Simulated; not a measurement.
## The self-interstitial La_i (4-fold void) in CaLa2S4 (I-42d) at charge 0

One charge state (0) of a self-interstitial in CaLa2S4 (I-42d), run in a cell of 56 host atoms with 1 La put in.

Method: plane-wave PAW DFT, PBEsol and HSE06; relaxation and single points of a defect supercell.

Most raw output is cut from this account.

In doubt: the hybrid run may have settled on a false gap or state (step 3), so the values of those runs are not to be relied on; a hybrid run on one k-point (steps 3, 4), which bears on gaps, levels and energies.

## Step 1: Starting point

The cell holds 57 atoms: 8 Ca, 17 La and 32 S. Cell: a = 12.120 Å, b = 12.120 Å, c = 12.088 Å, α = 60.1°, β = 60.1°, γ = 59.8°. It derives from CaLa2S4 (space group I-42d). Nearest the centre at fractional (0.500, 0.480, 0.985): La57 at 0.01 Å, La22 at 2.27 Å, S55 at 2.28 Å, S26 at 2.28 Å, S35 at 2.30 Å, La12 at 2.70 Å, S51 at 2.72 Å, La18 at 2.75 Å.

The host's dielectric constants go in as inputs: (7.84, 7.84, 7.91) for the electrons alone, (19.34, 19.34, 21.06) with the ions, from a response run on this crystal (DFPT, PBEsol) at that run's own cell.

The cell's shortest repeat is 12.1 Å.

The run is spin-polarised, with the moment locked to 1 μB.

## Step 2: Geometry, PBEsol

Each atom starts 0.05 Å or so off its site in a random direction. Forces are taken at one point at (¼, ¼, ¼). The electron count is odd, so at least one spin is unpaired; this run locks the moment at 1 μB.

Input file q0_M1.relax/input.yaml:

```yaml
crystal:
  lattice:
    - [0.0, 8.54729057, 8.59293813]
    - [8.54729057, 0.0, 8.59293813]
    - [8.54729057, 8.54729057, 0.0]
  atoms:
    - { symbol: Ca, position: [0.0, 0.0, 0.0] }
    - { symbol: Ca, position: [0.25, 0.25, 0.25] }
    - { symbol: Ca, position: [0.5, 0.5, 0.5] }
    - { symbol: Ca, position: [0.75, 0.75, 0.75] }
    - { symbol: Ca, position: [0.125, 0.625, 0.875] }
    - { symbol: Ca, position: [0.375, 0.875, 0.125] }
    - { symbol: Ca, position: [0.625, 0.125, 0.375] }
    - { symbol: Ca, position: [0.875, 0.375, 0.625] }
[... 44 atom lines left out ...]
    - { symbol: S, position: [0.026317, 0.774242, 0.651122] }
    - { symbol: S, position: [0.276317, 0.024242, 0.901122] }
    - { symbol: S, position: [0.526317, 0.274242, 0.151122] }
    - { symbol: S, position: [0.776317, 0.524242, 0.401122] }
  supercell: [1, 1, 1]
  defects:
    - { interstitial: { symbol: La, position: [0.501329, 0.479877, 0.984472] } }
basis:
  ecutwfc: 420
  xc_grid: 2
hamiltonian:
  xc: pbesol
kpoints:
  mp_grid: { grid: [1, 1, 1], shift: [0.25, 0.25, 0.25] }
magnetization:
  spin_polarized: true
  initial_magnetization: 1
  spin_locking: { lock_magnetization: hard }
scf:
  occupations: { method: fixed }
  max_iter: 100
output:
  forces: true
  charged_corrections:
    epsilon: [7.84, 7.84, 7.91]
    static_epsilon: [19.34, 19.34, 21.06]
    defect_position: [0.500283, 0.479979, 0.985139]
relax:
  f_tol: 0.02
  max_steps: 60
  random_displacement: { amplitude: 0.05, seed: 5725 }
checkpoint:
  write: "../q0_M1.relax.run"
  compress: false
  write_wavefunctions: true
  write_every: 100000
```

The run is started by

```bash
$ dft run input.yaml --threads 8 --pin off --max-ram 17899MiB --backend cpu --events-out ev --progress --plain --runs-dir out
```

Wall time 3.7 min (8 threads of Arm Neoverse V2, shared host); peak memory 4 GiB; 29 min of CPU time.

Step by step:

```tsv
step	energy less that of the first step (eV)	largest force component (eV/Å)
1	0.0000	13.5339
2	-4.6825	2.4004
3	-6.6858	0.5900
4	-6.9222	0.2552
5	-6.9721	0.0393
6	-6.9763	0.0476
7	-6.9784	0.0325
8	-6.9818	0.0349
9	-6.9813	0.0586
10	-6.9841	0.0403
11	-6.9846	0.0153
12	-6.9846	0.0153
```

Relaxation step 9 was tried and not accepted.

The atoms that moved most (Å, from the sites as typed, ahead of the random displacement, the mean shift of all atoms taken out):

```tsv
atom	dx	dy	dz	length
La57	0.309	0.108	0.250	0.412
S35	-0.312	0.032	0.163	0.353
La18	0.199	-0.278	-0.045	0.345
S51	0.283	-0.032	0.189	0.342
La12	-0.208	0.251	-0.033	0.327
S26	-0.026	-0.223	-0.157	0.274
La22	-0.202	-0.185	0.003	0.273
S55	0.024	0.215	-0.148	0.262
```

The largest force component ends at 0.0153 eV/Å, within the tolerance of 0.02 eV/Å. The energy fell by 6.98 eV, counted from the randomly displaced start.

Neighbours of La57 at the end:

```tsv
atom	distance (Å)
S51	2.626
S35	2.629
S26	2.681
S55	2.688
La18	2.889
La12	2.900
La14	2.902
La22	2.910
```

## Step 3: Relaxing the atoms, HSE06

A change of functional changes the forces, most of all where a carrier localises, so the structure is relaxed again under HSE06.

The sampling is now the zone centre alone.

Input file q0_M1.hrelax/input.yaml:

```yaml
crystal:
  checkpoint: "../q0_M1.relax.run"
  host: checkpoint
basis:
  ecutwfc: 420
  xc_grid: 2
hamiltonian:
  xc: hse06
kpoints:
  mp_grid: { grid: [1, 1, 1] }
magnetization:
  spin_polarized: true
  initial_magnetization: 1
  spin_locking: { lock_magnetization: hard }
scf:
  occupations: { method: fixed }
  max_iter: 100
output:
  forces: true
  charged_corrections:
    epsilon: [7.84, 7.84, 7.91]
    static_epsilon: [19.34, 19.34, 21.06]
    defect_position: [0.500283, 0.479979, 0.985139]
relax:
  f_tol: 0.03
  max_steps: 40
  escape_saddle: false
checkpoint:
  read: "../q0_M1.relax.run"
  write: "../q0_M1.hrelax.run"
  compress: false
  write_wavefunctions: true
  write_every: 100000
```

Wall time 18 min (8 threads); peak memory 4 GiB; 2.2 h of CPU time.

Relaxation path:

```tsv
step	energy less that of the first step (eV)	largest force component (eV/Å)
1	0.0000	0.1250
2	0.0022	0.1879
3	-0.0168	0.0428
4	-0.0176	0.0312
5	-0.0034	0.2089
6	-0.0181	0.0077
```

Relaxation steps 2, 5 were tried and not accepted.

The atoms that moved most (Å):

```tsv
atom	dx	dy	dz	length
La57	-0.005	0.006	0.038	0.039
La12	-0.015	0.027	-0.019	0.035
S51	0.033	-0.007	-0.008	0.035
La22	0.021	-0.021	-0.005	0.030
S44	0.001	-0.019	-0.017	0.026
S35	-0.015	0.010	0.017	0.024
S26	-0.017	0.009	0.007	0.021
Ca6	0.011	-0.008	0.014	0.019
```

The largest force component ends at 0.0077 eV/Å, within the tolerance of 0.03 eV/Å. The energy fell by 0.02 eV.

Neighbours of La57 at the end:

```tsv
atom	distance (Å)
S51	2.617
S35	2.620
S26	2.699
S55	2.701
La18	2.895
La12	2.903
La14	2.918
La22	2.919
```

## Step 4: Single point on the relaxed structure

The energy is taken again at one point at (¼, ¼, ¼), on the same structure. This run also reports how far each state near the gap is spread, and the spin density at the nuclei.

The sampling is now one point at (¼, ¼, ¼).

Input file q0_M1.hybq/input.yaml:

```yaml
crystal:
  checkpoint: "../q0_M1.hrelax.run"
  host: checkpoint
basis:
  ecutwfc: 420
  xc_grid: 2
hamiltonian:
  xc: hse06
kpoints:
  mp_grid: { grid: [1, 1, 1], shift: [0.25, 0.25, 0.25] }
magnetization:
  spin_polarized: true
  initial_magnetization: 1
  spin_locking: { lock_magnetization: hard }
scf:
  occupations: { method: fixed }
  max_iter: 100
output:
  forces: true
  charged_corrections:
    epsilon: [7.84, 7.84, 7.91]
    static_epsilon: [19.34, 19.34, 21.06]
    defect_position: [0.500283, 0.479979, 0.985139]
  eigenvalues: true
  eigenstates: { localisation: true }
  populations: true
  efg: {}
  write_density: true
  write_potential: true
  volumetric_format: npy
checkpoint:
  read: "../q0_M1.hrelax.run"
  write: "../q0_M1.hybq.run"
  compress: false
  write_wavefunctions: false
  write_every: 100000
```

Elapsed: 13 min, on 8 threads; peak memory 6.8 GiB; 1.7 h of CPU time.

Under HSE06 at one point at (¼, ¼, ¼) the largest force component on this structure is 0.11 eV/Å, so it isn't at rest in these settings.

States next to the filling edge at the first k-point, on the run's own zero (eigenstates.tsv). The participation number counts the atoms that a state is spread over, of 57; bands count from 0.

```tsv
spin	band	energy (eV)	occupation	participation	largest share on	share
down	223	8.518	1.00	34.4	S36	0.05
down	224	8.618	1.00	38.1	S45	0.05
down	225	8.680	1.00	35.4	S25	0.05
down	226	8.777	1.00	24.3	S45	0.07
down	227	8.830	1.00	22.5	S31	0.09
down	228	10.819	1.00	10.2	La57	0.26
down	229	11.848	0.00	26.2	La57	0.12
down	230	12.024	0.00	26.8	La57	0.11
down	231	12.172	0.00	35.6	La18	0.07
down	232	12.252	0.00	37.1	La14	0.08
down	233	12.323	0.00	33.8	La22	0.09
up	224	8.606	1.00	38.1	S40	0.05
up	225	8.675	1.00	35.3	S25	0.05
up	226	8.771	1.00	24.3	S45	0.07
up	227	8.825	1.00	22.5	S31	0.09
up	228	10.674	1.00	9.8	La57	0.27
up	229	11.220	1.00	11.0	La57	0.22
up	230	11.957	0.00	23.8	La57	0.12
up	231	12.105	0.00	33.9	La18	0.08
up	232	12.186	0.00	40.2	La14	0.05
up	233	12.275	0.00	32.5	La22	0.09
up	234	12.324	0.00	40.2	La17	0.05
```

Under HSE06 at one point at (¼, ¼, ¼), the highest filled state is spin up, spread over 11 of 57 atoms, and the lowest empty one, 0.63 eV above it, is spin down, spread over 26 of 57 atoms.

Valence electrons by atom (Löwdin), nearest atoms first, with the excess over far atoms of the same element, which can also hold differences between inequivalent host sites (the log counts sites from 0):

```tsv
atom	distance from the centre (Å)	electrons	excess
La57	0.43	11.317	0.799
S26	2.50	6.491	-0.055
La22	2.51	10.555	0.037
S55	2.53	6.490	-0.056
S35	2.62	6.480	-0.067
La12	2.99	10.612	0.095
La18	3.05	10.617	0.100
S51	3.05	6.486	-0.060
```

The largest moments in the atoms' spheres: La57 0.11, La18 0.07, La12 0.07, La22 0.01, La14 0.01, La21 0.01 μB.

Isotropic hyperfine couplings from the contact spin densities (Fermi contact term with core polarisation, no dipolar part), the largest:

```tsv
atom	isotope	distance from the centre (Å)	contact spin density (e/Å³)	A (MHz)
La57	139La	0.43	4.89	460.8
La12	139La	2.99	0.583	54.9
La18	139La	3.05	0.447	42.1
La14	139La	3.11	-0.0649	-6.1
La13	139La	6.27	-0.0617	-5.8
La21	139La	6.59	-0.0617	-5.8
La22	139La	2.51	-0.0547	-5.2
S35	33S	2.62	0.0841	4.3
S51	33S	3.05	0.0818	4.2
La15	139La	4.93	-0.0376	-3.5
```

Spin density in the bc plane at fractional x = 0.500, through the centre, with atoms of Ca and La and S within 0.45 Å of it.

Ten even steps from '0' (-0.25 × 1e-2 e/Å³) to '9' (1.40 × 1e-2 e/Å³), each cell a mean:
```
1111111111234446521763112221111111
1111111111124322321122111111111111
1111111122222223456421112221111111
1111111122222323556542112432211111
1111111112222232233332112444211111
1111111111111233211221111233211111
1111111111111122211111111122211011
1111111111111111111111111111111111
1111111111111111111111111111111111
1111111111111111111111111111111111
1111111111111111111111111111111111
1111111111111111111111111122211111
1111111111111111111111111112211111
1111111111111111111111111111111111
1111111111111111111111111111111111
1111111111111111111111111111111111
1111111111111111122211111111111111
1112233211112232112222111111111111
1112347851011244311222221111111111
1112246861001235531122332111111111
1112223320001124553112343211111111
1111121110122212443210244211111111
1111111111234553233211011111111111
1111111111234699425631122211111111
```
Columns run along b (12.1 Å), rows up along c (12.1 Å). Atoms in or near the plane, at fractional coordinates: Ca at (0.50, 0.50), La at (0.12, 0.75), La at (0.38, 0.85), S at (0.78, 0.30), S at (0.92, 0.66), S at (0.68, 0.03), S at (0.26, 0.17), La at (0.51, 0.99).

Electrostatic potential energy in the bc plane at fractional x = 0.500, through the centre, with atoms of Ca and La and S within 0.45 Å of it. With pseudopotentials it is smooth inside the atoms' cores, unlike the true potential.

Ten even steps from '0' (-34 eV) to '9' (14 eV), each cell a mean:
```
9999889998777873022037886689999999
9999999986422477520147899999999999
8888999986101026777678889999999999
7645689997303402689999888999999998
6200137898741001589999999999999998
7303403789986434689999999999988999
8720200589999888899999999999853368
8874212589999999999999999999951214
7998777789999999999988899999984212
7999999999999887789999898888998755
9999999999999863136899998877899999
9999999988999861000489999887889999
9999899988899985100168999998889999
8999888999999998743478999999999987
6799988999999999988889998778999975
6789999999999999999999995213799997
8899999999999888999999997222279999
9999998778999877889999999732269999
8889997312589887788999999987789998
7778998412158988888999999999999998
8778899852258988889998889999999999
9888999998788876678986336899889999
9998999999999740013786211489999999
9998899999999850131268621379999999
```
Columns run along b (12.1 Å; values clipped at the 3rd and 97th percentile), rows up along c (12.1 Å). Atoms in or near the plane, at fractional coordinates: Ca at (0.50, 0.50), La at (0.12, 0.75), La at (0.38, 0.85), S at (0.78, 0.30), S at (0.92, 0.66), S at (0.68, 0.03), S at (0.26, 0.17), La at (0.51, 0.99).

Valence density in the bc plane at fractional x = 0.500, through the centre, with atoms of Ca and La and S within 0.45 Å of it. It is the smooth field of the valence electrons, not physical close to the nuclei.

Values in e/Å³, 13 rows by 16 columns, each cell a mean:
```
0.1 0.3 0.4 0.2 0.3 0.6 0.4 1.0 1.5 1.2 0.3 0.5 0.4 0.1 0.1 0.1
0.2 0.3 0.2 0.1 0.5 1.6 1.4 0.6 0.4 0.4 0.1 0.1 0.1 0.1 0.0 0.1
0.8 1.5 1.0 0.2 0.1 0.9 1.5 1.0 0.2 0.1 0.1 0.1 0.1 0.2 0.2 0.1
0.4 1.3 1.5 0.8 0.1 0.1 0.2 0.3 0.2 0.2 0.1 0.1 0.1 0.5 0.9 0.6
0.4 0.2 0.6 0.4 0.1 0.1 0.1 0.1 0.2 0.4 0.4 0.2 0.1 0.3 0.9 1.0
0.3 0.1 0.1 0.3 0.2 0.1 0.2 1.4 0.9 0.2 0.3 0.2 0.2 0.1 0.3 0.5
0.1 0.1 0.1 0.3 0.5 0.2 0.2 2.8 4.9 0.8 0.1 0.1 0.1 0.2 0.2 0.2
0.5 0.1 0.1 0.1 0.2 0.2 0.1 0.2 1.0 0.5 0.1 0.3 0.3 0.1 0.3 0.6
0.6 0.3 0.1 0.1 0.1 0.1 0.2 0.2 0.1 0.1 0.1 0.8 0.9 0.6 0.2 0.4
0.2 0.2 0.2 0.7 0.6 0.2 0.2 0.3 0.1 0.0 0.1 0.3 0.8 0.9 0.3 0.1
0.3 0.2 0.2 0.8 0.9 0.7 0.2 0.3 0.2 0.1 0.1 0.1 0.2 0.3 0.2 0.1
0.2 0.3 0.1 0.3 0.6 0.6 0.4 0.6 0.4 0.4 0.8 0.6 0.2 0.1 0.1 0.1
0.2 0.4 0.3 0.1 0.1 0.2 0.5 1.5 1.3 0.7 0.9 1.1 0.6 0.1 0.1 0.1
```
Columns run along b (12.1 Å), rows up along c (12.1 Å). Atoms in or near the plane, at fractional coordinates: Ca at (0.50, 0.50), La at (0.12, 0.75), La at (0.38, 0.85), S at (0.78, 0.30), S at (0.92, 0.66), S at (0.68, 0.03), S at (0.26, 0.17), La at (0.51, 0.99).

From the caveats of place-levels on the HSE06 run of this state at one point at (¼, ¼, ¼), each cut to its opening words:

- charge 0 (1 μB): its displacements don't fall off away from the defect: farther atoms stand 0.04 Å off the host's places
- charge 0 (1 μB): flagged: gap may close across zone
- charge 0 (1 μB): flagged: stability check not made

## Step 5: Summary of results

```json
{
  "charge": "0",
  "total moment": "1.00 μB, locked in the input",
  "energy gained in the first finished relaxation of this state as set up": "6.98 eV, from the start as set up",
  "largest displacement from the places given at the start (HSE06)": "0.44 Å, counted against the far atoms",
  "neighbours of La57 (HSE06)": "S 2.62, S 2.62, S 2.70, S 2.70, La 2.89, La 2.90, La 2.92, La 2.92 Å",
  "highest filled state at the first k-point": "spin up, spread over 11 of 57 atoms",
  "lowest empty state at the first k-point": "0.63 eV above it, spin down, spread over 26 of 57 atoms",
  "largest moment in an atom's sphere": "0.11 μB on La57, 0.4 Å from the centre",
  "largest contact hyperfine coupling": "461 MHz (139La, La57)"
}
```

At charge 0 the cell relaxes by 6.98 eV from its start (a figure that depends in part on that start) in its first finished relaxation; after the last one (HSE06) atoms stand up to 0.44 Å from the places given at the start; at the first k-point the highest filled state is spread over 11 of 57 atoms and the lowest empty one lies 0.63 eV above it. place-levels (HSE06) holds charge 0 at 1 μB, and puts (+1/0) at 2.42 eV above the valence top, with a gap of 2.91 eV. The energy fell by 6.985 eV from the randomly displaced start; against the sites as typed, La57 ends farthest off, by 0.41 Å, once the mean shift is taken out. Under HSE06, from the first step to the last the energy fell by 0.018 eV, and the largest move was 0.039 Å (La57). Keep in mind: one k-point off the zone centre stands for the whole zone; spin–orbit coupling, which can matter with heavy atoms, is left out; force components of up to 0.11 eV/Å remain in a run at the final settings.

[Logs are printed without paths, hosts, clocks, repeated set-up lines and the standing remarks that a program may print on its own settings, such as how far it seeks lower states.]

[Hosts, paths, dates, database ids (printed as entryN), source tags and the programs' standing remarks are cut or masked in the printed files.]

[A defect's name tells the site on which it was built; relaxed atoms can leave that site.]

[For some hosts the program warned that the k-mesh of the response run may be too coarse for force constants and the static dielectric constant; such warnings are not shown here.]
